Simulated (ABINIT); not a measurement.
# Beyond one shot: Sr3BiN (Pm-3m)

Wanted: G0W0 and self-consistent gaps of Sr3BiN (Pm-3m), with the cost of the cycles.

Main program and level: ABINIT 10.8.3; LDA and many-body steps on it, plane waves.

## Step 1: The structure

It takes space group Pm-3m (No. 221, cubic). Conventional cell: a = 5.235 Å, b = 5.235 Å, c = 5.235 Å, α = 90.00°, β = 90.00°, γ = 90.00°. Nearest to Sr lie 2 N at 2.62 Å. Nearest to Bi lie 12 Sr at 3.70 Å. Nearest to N lie 6 Sr at 2.62 Å. Farther neighbours and most contacts between anions are not listed.

The cell and positions are those that the Materials Project relaxed with its own functionals (PBE, PBE+U or r2SCAN), kept fixed. Spin-orbit coupling is left out unless a step names it.

## Step 2: Empty states on the mesh, 2×2×2 mesh, 177 bands

This step: ABINIT 10.8.3; DFT, LDA, plane waves, norm-conserving pseudopotentials.

The sums over transitions need many empty states on a uniform mesh; this step solves for them.

The input, run.abi:

```
acell 3*1.0 Angstrom
rprim 
  5.234939930000 0.000000000000 0.000000000000
  0.000000000000 5.234939930000 0.000000000000
  0.000000000000 0.000000000000 5.234939930000
ntypat 3
znucl 38 83 7
natom 5
typat 1 1 1 2 3
xred 
  0.500000000000 0.500000000000 0.000000000000
  0.000000000000 0.500000000000 0.500000000000
  0.500000000000 0.000000000000 0.500000000000
  0.000000000000 0.000000000000 0.000000000000
  0.500000000000 0.500000000000 0.500000000000
pp_dirpath "pseudos"
pseudos "Sr.upf, Bi.upf, N.upf"
ecut 36
ngkpt 2 2 2
nshiftk 1
shiftk 0 0 0
kptopt 1
chksymbreak 0
iscf -2
irdden 1
istwfk *1
nband 177
nbdbuf 16
tolwfr 1e-09
nstep 60
prtvol 0
indata_prefix "in"
outdata_prefix "out"
tmpdata_prefix "tmp"
```

Launch:

```console
OMP_NUM_THREADS=1 mpirun -n 4 abinit run.abi > log
```

Numbers of over 12 decimals in the logs are rounded to 6 here.

Output:

```text
.Version 10.8.3 of ABINIT. v10.8.2 released Aug 2026.

 Symmetries : space group Pm -3 m (#221); Bravais cP (primitive cubic)
[... echo of the input left out ...]
== DATASET  1 ==================================================================
-   mpi_nproc: 4, omp_nthreads: 1 (-1 if OMP is not activated)

--- !DatasetInfo
iteration_state: {dtset: 1, }
dimensions: {natom: 5, nkpt: 4, mband: 177, nsppol: 1, nspinor: 1, nspden: 1, mpw: 10026, }
cutoff_energies: {ecut:  36.0, pawecutdg:  -1.0, }
[...]
1.95193    1.95193    1.95193    1.96087    1.96087    1.96087    1.97126    1.97126
   1.97126    2.00371    2.00371    2.00372    2.03100    2.03207    2.04464    2.04521
   2.04872
 prteigrs : prtvol=0 or 1, do not print more k-points.

== END DATASET(S) ==============================================================
================================================================================

 -outvars: echo values of variables after computation  --------
            nband         177
             nkpt           4
          spgroup         221
 [... the other variables as echoed above ...]

 Calculation completed.
```

It took 82 s on 4 MPI ranks of Arm Neoverse V1, shared host; peak memory 0.5 GiB.

This step gave:

```
gap                                                           : 0.2585 eV
k of the valence top                                          : 0, 0, 0
k of the conduction bottom                                    : 0, 0, 0
least direct gap                                              : 0.2585 eV
k points computed                                             : 4
lowest point of the top converged band, above the valence top : 45.74 eV
```

On this mesh the gap is 0.259 eV.

The density comes from a self-consistent run that is not shown.

## Step 3: Screening, 2×2×2 mesh, 161 bands, screening to 130.6 eV

The RPA dielectric matrix is built and inverted for each q.

This step: RPA screening on LDA, plane waves, norm-conserving pseudopotentials.

Changes to run.abi since step 2:

```diff
@@ -23,10 +23,11 @@
 chksymbreak 0
-iscf -2
-irdden 1
 istwfk *1
-nband 177
-nbdbuf 16
-tolwfr 1e-09
-nstep 60
-prtvol 0
+occopt 1
+irdwfk 1
+optdriver 3
+nband 161
+ecuteps 4.8
+inclvkb 2
+awtr 1
+symchi 1
 indata_prefix "in"
```

Output:

```text
.Version 10.8.3 of ABINIT. v10.8.2 released Aug 2026.

 Symmetries : space group Pm -3 m (#221); Bravais cP (primitive cubic)
[... echo of the input left out ...]
== DATASET  1 ==================================================================
-   mpi_nproc: 4, omp_nthreads: 1 (-1 if OMP is not activated)

--- !DatasetInfo
iteration_state: {dtset: 1, }
dimensions: {natom: 5, nkpt: 4, mband: 161, nsppol: 1, nspinor: 1, nspden: 1, mpw: 10026, }
cutoff_energies: {ecut:  36.0, pawecutdg:  -1.0, }
electrons: {nelect:   5.80000000E+01, charge:   0.00000000E+00, occopt:   1.00000000E+00, tsmear:   1.00000000E-02, }

 SCREENING: Calculation of the susceptibility and dielectric matrices

 Based on a program developped by R.W. Godby, V. Olevano, G. Onida, and L. Reining.
 Incorporated in ABINIT by V. Olevano, G.-M. Rignanese, and M. Torrent.
.Using double precision arithmetic ; gwpc =  8

[... cell and pseudopotentials left out ...]
--------------------------------------------------------------------------------

 ==== K-mesh for the wavefunctions ====
 Number of points in the irreducible wedge :     4
[... list of points left out ...]
 Together with 48 symmetry operations and time-reversal symmetry
 yields     8 points in the full Brillouin Zone.

 ==== Q-mesh for the screening function ====
 Number of points in the irreducible wedge :     4
[... list of points left out ...]
 Together with 48 symmetry operations and time-reversal symmetry
 yields     8 points in the full Brillouin Zone.

 setmesh: FFT mesh size selected  =    40x   40x   40
          total number of points  =        64000

 vcoul_init : cutoff-mode = AUXILIARY_FUNCTION
 q-points for optical limit:   1
     1)      0.000010    0.000020    0.000030

- screening: taking advantage of time-reversal symmetry
- Maximum band index for partially occupied states nbvw = 29
- Remaining bands to be divided among processors   nbcw = 132
- Number of bands treated by each node ~33

 Number of electrons calculated from density =   58.0000; Expected =   58.0000
 average of density, n =  0.059910
 r_s =    1.5854
 omega_plasma =   23.6104 [eV]

 calculating chi0 at frequencies [eV] :
  1    0.000000E+00    0.000000E+00
  2    0.000000E+00    2.361042E+01

--------------------------------------------------------------------------------
  q-point number  1        q = ( 0.000000, 0.000000, 0.000000) [r.l.u.]
--------------------------------------------------------------------------------
[... chi0 elements left out ...]
 For q-point:  0.000010 0.000020 0.000030
  dielectric constant = 762.7184
  dielectric constant without local fields = 877.4727

  Average fulfillment of the sum rule on Im[epsilon] for q-point    1 :     67.40  [%]
[... wings left out ...]
  q-point number  2        q = ( 0.500000, 0.000000, 0.000000) [r.l.u.]
--------------------------------------------------------------------------------
[... chi0 elements left out ...]
  Average fulfillment of the sum rule on Im[epsilon] for q-point    2 :     74.18  [%]

 [... 2 further q-points ...]
```

Elapsed: 55 s, on 4 MPI ranks; peak memory 1.8 GiB.

Numbers from this step:

```yaml
eps_infinity_with_local_fields_on_this_mesh_along_the_program_s_q_direction: 762.7
the_same_without_local_fields: 877.5
plasma_frequency: 23.61 eV
plane_waves_in_the_screening_matrix: 461
```

Local fields lower ε∞ by 13 %. The value itself is an artefact of the mesh, where one narrow direct gap carries too much weight.

## Step 4: G0W0

The self-energy is evaluated for the states that the input lists, and the levels follow from it, in one-shot runs by the linearised quasiparticle equation.

This step: G0W0 on LDA, plane waves, norm-conserving pseudopotentials.

Changes to run.abi since step 3:

```diff
@@ -26,8 +26,15 @@
 irdwfk 1
-optdriver 3
+optdriver 4
 nband 161
+gwcalctyp 0
+ecutsigx 36
+symsigma 1
+nkptgw 1
+kptgw 
+  0.0000000000 0.0000000000 0.0000000000
+bdgw 
+  27 31
 ecuteps 4.8
-inclvkb 2
-awtr 1
-symchi 1
+irdscr 1
+ppmodel 1
 indata_prefix "in"
```

Output:

```text
.Version 10.8.3 of ABINIT. v10.8.2 released Aug 2026.

 Symmetries : space group Pm -3 m (#221); Bravais cP (primitive cubic)
[... echo of the input left out ...]
== DATASET  1 ==================================================================
-   mpi_nproc: 4, omp_nthreads: 1 (-1 if OMP is not activated)

--- !DatasetInfo
iteration_state: {dtset: 1, }
dimensions: {natom: 5, nkpt: 4, mband: 161, nsppol: 1, nspinor: 1, nspden: 1, mpw: 10026, }
cutoff_energies: {ecut:  36.0, pawecutdg:  -1.0, }
electrons: {nelect:   5.80000000E+01, charge:   0.00000000E+00, occopt:   1.00000000E+00, tsmear:   1.00000000E-02, }

 SIGMA: Calculation of the GW corrections

 Based on a program developped by R.W. Godby, V. Olevano, G. Onida, and L. Reining.
 Incorporated in ABINIT by V. Olevano, G.-M. Rignanese, and M. Torrent.
.Using double precision arithmetic ; gwpc =  8

[... cell and pseudopotentials left out ...]
--------------------------------------------------------------------------------

 ==== K-mesh for the wavefunctions ====
 Number of points in the irreducible wedge :     4
[... list of points left out ...]
 Together with 48 symmetry operations and time-reversal symmetry
 yields     8 points in the full Brillouin Zone.

 ==== Q-mesh for screening function ====
 Number of points in the irreducible wedge :     4
[... list of points left out ...]
 Together with 48 symmetry operations and time-reversal symmetry
 yields     8 points in the full Brillouin Zone.

 vcoul_init : cutoff-mode = AUXILIARY_FUNCTION
 q-points for optical limit:   1
     1)      0.000010    0.000020    0.000030
 setmesh: FFT mesh size selected  =    54x   54x   54
          total number of points  =       157464

 Number of electrons calculated from density =   58.0000; Expected =   58.0000
 average of density, n =  0.059910
 r_s =    1.5854
 omega_plasma =   23.6104 [eV]

 === KS Band Gaps ===
  >>>> For spin  1
   Minimum direct gap =   0.2585 [eV], located at k-point      :   0.0000  0.0000  0.0000
   Fundamental gap    =   0.2585 [eV], Top of valence bands at :   0.0000  0.0000  0.0000
                                       Bottom of conduction at :   0.0000  0.0000  0.0000
 SIGMA fundamental parameters:
 PLASMON POLE MODEL  1
 number of plane-waves for SigmaX                 9939
 number of plane-waves for SigmaC and W            461
 number of plane-waves for wavefunctions          9939
 number of bands                                   161
 number of independent spin polarizations            1
 number of spinorial components                      1
 number of k-points in IBZ                           4
 number of q-points in IBZ                           4
 number of symmetry operations                      48
 number of k-points in BZ                            8
 number of q-points in BZ                            8
 number of frequencies for dSigma/dE                 9
 frequency step for dSigma/dE [eV]                0.25
 number of omega for Sigma on real axis              0
 max omega for Sigma on real axis  [eV]           0.00
 zcut for avoiding poles [eV]                     0.10

 EPSILON^-1 parameters (SCR file):
 dimension of the eps^-1 matrix on file            461
 dimension of the eps^-1 matrix used               461
 number of plane-waves for wavefunctions          9939
 number of bands                                   161
 number of q-points in IBZ                           4
 number of frequencies                               2
 number of real frequencies                          1
 number of imag frequencies                          1

 matrix elements of self-energy operator (all in [eV])

 Perturbative Calculation

--- !SelfEnergy_ee
iteration_state: {dtset: 1, }
kpoint     : [   0.000,    0.000,    0.000, ]
spin       : 1
KS_gap     :    0.259
QP_gap     :    0.429
Delta_QP_KS:    0.170
data: !SigmaeeData |
     Band     E0 <VxcDFT>   SigX SigC(E0)      Z dSigC/dE  Sig(E)    E-E0       E
       27   6.971 -14.528 -17.047   2.911   0.753  -0.327 -14.232   0.295   7.266
       28   6.971 -14.528 -17.047   2.911   0.753  -0.327 -14.232   0.295   7.266
       29   6.971 -14.528 -17.047   2.911   0.753  -0.327 -14.232   0.295   7.266
       30   7.229  -8.597  -4.130  -3.893   0.810  -0.234  -8.132   0.465   7.695
       31   7.229  -8.597  -4.130  -3.893   0.810  -0.234  -8.132   0.465   7.695

== END DATASET(S) ==============================================================
================================================================================

 -outvars: echo values of variables after computation  --------
           etotal      0.0000000000E+00
            nband         161
             nkpt           4
          spgroup         221
 [... the other variables as echoed above ...]

 Calculation completed.
```

It took 13 s on 4 MPI ranks; peak memory 1.5 GiB; 52 s of CPU time.

Numbers from this step:

* G0W0 gap on the points computed: 0.4290 eV
* starting gap on the mesh: 0.2585 eV
* k of the valence top: 0, 0, 0
* k of the conduction bottom: 0, 0, 0
* Z at the valence top: 0.753
* Z at the conduction bottom: 0.81
* least direct G0W0 gap on the computed points: 0.4290 eV

The gap on the mesh goes from 0.26 eV to 0.43 eV, a correction of +0.17 eV.

## Step 5: evGW0, cycle 1

This step: evGW0 on LDA, plane waves, norm-conserving pseudopotentials.

Changes to run.abi since step 4:

```diff
@@ -28,10 +28,16 @@
 nband 161
-gwcalctyp 0
+gwcalctyp 10
 ecutsigx 36
 symsigma 1
-nkptgw 1
+nkptgw 4
 kptgw 
   0.0000000000 0.0000000000 0.0000000000
+  0.5000000000 0.0000000000 0.0000000000
+  0.5000000000 0.5000000000 0.0000000000
+  0.5000000000 0.5000000000 0.5000000000
 bdgw 
-  27 31
+  24 39
+  24 39
+  24 39
+  24 39
 ecuteps 4.8
```

Output:

```text
.Version 10.8.3 of ABINIT. v10.8.2 released Aug 2026.

 Symmetries : space group Pm -3 m (#221); Bravais cP (primitive cubic)
[... echo of the input left out ...]
== DATASET  1 ==================================================================
-   mpi_nproc: 4, omp_nthreads: 1 (-1 if OMP is not activated)

--- !DatasetInfo
iteration_state: {dtset: 1, }
dimensions: {natom: 5, nkpt: 4, mband: 161, nsppol: 1, nspinor: 1, nspden: 1, mpw: 10026, }
cutoff_energies: {ecut:  36.0, pawecutdg:  -1.0, }
electrons: {nelect:   5.80000000E+01, charge:   0.00000000E+00, occopt:   1.00000000E+00, tsmear:   1.00000000E-02, }

 SIGMA: Calculation of the GW corrections

 Based on a program developped by R.W. Godby, V. Olevano, G. Onida, and L. Reining.
 Incorporated in ABINIT by V. Olevano, G.-M. Rignanese, and M. Torrent.
.Using double precision arithmetic ; gwpc =  8

[... cell and pseudopotentials left out ...]
--------------------------------------------------------------------------------

 ==== K-mesh for the wavefunctions ====
 Number of points in the irreducible wedge :     4
[... list of points left out ...]
 Together with 48 symmetry operations and time-reversal symmetry
 yields     8 points in the full Brillouin Zone.

 ==== Q-mesh for screening function ====
 Number of points in the irreducible wedge :     4
[... list of points left out ...]
 Together with 48 symmetry operations and time-reversal symmetry
 yields     8 points in the full Brillouin Zone.

 vcoul_init : cutoff-mode = AUXILIARY_FUNCTION
 q-points for optical limit:   1
     1)      0.000010    0.000020    0.000030
 setmesh: FFT mesh size selected  =    54x   54x   54
          total number of points  =       157464

 Number of electrons calculated from density =   58.0000; Expected =   58.0000
[...]
--- !SelfEnergy_ee
iteration_state: {dtset: 1, }
kpoint     : [   0.500,    0.500,    0.000, ]
spin       : 1
KS_gap     :    2.915
QP_gap     :    3.093
Delta_QP_KS:    0.178
data: !SigmaeeData |
     Band     E_DFT   <VxcDFT>   E(N-1)  <Hhartree>   SigX  SigC[E(N-1)]    Z     dSigC/dE  Sig[E(N)]  DeltaE  E(N)_pert E(N)_diago
[...]
--- !SelfEnergy_ee
iteration_state: {dtset: 1, }
kpoint     : [   0.500,    0.500,    0.500, ]
spin       : 1
KS_gap     :    3.333
QP_gap     :    4.243
Delta_QP_KS:    0.910
data: !SigmaeeData |
     Band     E_DFT   <VxcDFT>   E(N-1)  <Hhartree>   SigX  SigC[E(N-1)]    Z     dSigC/dE  Sig[E(N)]  DeltaE  E(N)_pert E(N)_diago
[...]
38    11.968   -11.303    11.968    23.271    -5.541    -4.403     0.763    -0.311   -10.267     1.036    13.004    13.327
       39    12.995    -9.336    12.995    22.331    -4.101    -4.712     0.753    -0.328    -8.942     0.394    13.389    13.518

 New Fermi energy :        2.786759E-01 Ha ,    7.583156E+00 eV

 === QP Band Gaps ===
  >>>> For spin  1
   Minimum direct gap =   0.4408 [eV], located at k-point      :   0.0000  0.0000  0.0000
   Fundamental gap    =   0.4408 [eV], Top of valence bands at :   0.0000  0.0000  0.0000
                                       Bottom of conduction at :   0.0000  0.0000  0.0000

 writing QP data on file : out_QPS

 Convergence of QP corrections
 >>>>> For spin  1 <<<<<
.  kptgw no:  1; Maximum DeltaE = (   0.000   0.000) for band index: 16
.  kptgw no:  2; Maximum DeltaE = (   0.295   0.000) for band index: 13
.  kptgw no:  3; Maximum DeltaE = (   0.743  -0.000) for band index: 16
.  kptgw no:  4; Maximum DeltaE = (   0.435  -0.000) for band index: 14

== END DATASET(S) ==============================================================
================================================================================

 -outvars: echo values of variables after computation  --------
           etotal      0.0000000000E+00
            nband         161
             nkpt           4
          spgroup         221
 [... the other variables as echoed above ...]

 Calculation completed.
```

Wall time 2.4 min (4 MPI ranks); peak memory 2 GiB.

This step gave:

| Quantity | Value |
| --- | --- |
| quasiparticle gap on the mesh | 0.4410 eV |
| gap of the density functional on the mesh | 0.2585 eV |
| k of the valence top | 0, 0, 0 |
| k of the conduction bottom | 0, 0, 0 |
| Z at the valence top | 0.753 |
| Z at the conduction bottom | 0.81 |
| least direct quasiparticle gap on the computed points | 0.4410 eV |

Against G0W0 in ABINIT (2×2×2 mesh, 161 bands, screening to 130.6 eV, Godby-Needs plasmon pole), the gap moves by +0.012 eV. This first cycle still uses the starting levels; it takes the full correction, at all points of the mesh, and its linearised value is 0.429 eV.

## Step 6: evGW0, cycle 2

The corrected levels of the last cycle go back in.

Changes to run.abi since step 5:

```diff
@@ -45,2 +45,3 @@
 ppmodel 1
+irdqps 1
 indata_prefix "in"
```

Output:

```text
.Version 10.8.3 of ABINIT. v10.8.2 released Aug 2026.

 Symmetries : space group Pm -3 m (#221); Bravais cP (primitive cubic)
[... echo of the input left out ...]
== DATASET  1 ==================================================================
-   mpi_nproc: 4, omp_nthreads: 1 (-1 if OMP is not activated)

--- !DatasetInfo
iteration_state: {dtset: 1, }
dimensions: {natom: 5, nkpt: 4, mband: 161, nsppol: 1, nspinor: 1, nspden: 1, mpw: 10026, }
cutoff_energies: {ecut:  36.0, pawecutdg:  -1.0, }
[...]
.  kptgw no:  2; Maximum DeltaE = (   0.000   0.000) for band index:  1
.  kptgw no:  3; Maximum DeltaE = (  -0.049  -0.000) for band index:  3
.  kptgw no:  4; Maximum DeltaE = (   0.958  -0.199) for band index: 10

== END DATASET(S) ==============================================================
================================================================================

 -outvars: echo values of variables after computation  --------
           etotal      0.0000000000E+00
            nband         161
             nkpt           4
          spgroup         221
 [... the other variables as echoed above ...]

 Calculation completed.
```

Wall time 2.4 min (4 MPI ranks); peak memory 2 GiB.

Numbers from this step:

```yaml
quasiparticle_gap_on_the_mesh: 0.4400 eV
gap_of_the_density_functional_on_the_mesh: 0.2585 eV
k_of_the_valence_top: 0, 0, 0
k_of_the_conduction_bottom: 0, 0, 0
least_direct_quasiparticle_gap_on_the_computed_points: 0.4400 eV
```

Against the cycle before, the gap moves by −0.001 eV.

[end of part 1 of 2]

[Paths, hosts, dates, memory and timing lines, banners, echoed tables and standing remarks are left out of the program output.]

[Logs are printed without paths, hosts, clocks, repeated set-up lines and the standing remarks that a program may print on its own settings, such as how far it seeks lower states.]

[Runs of the session that timed out or met a known fault of the program may be left out.]

[Hosts, paths, dates, database ids (printed as entryN), source tags and the programs' standing remarks are cut or masked in the printed files.]

[G0W0 gaps are taken among the corrected bands and points alone; a level outside them can change the order at an edge.]

[Where the unnamed code stands beside ABINIT at settings called matched, ABINIT's density can come from a denser mesh and the files from another edition; pairs whose starting gaps differed by over 0.03 eV were left out, so agreement reads better than it is.]
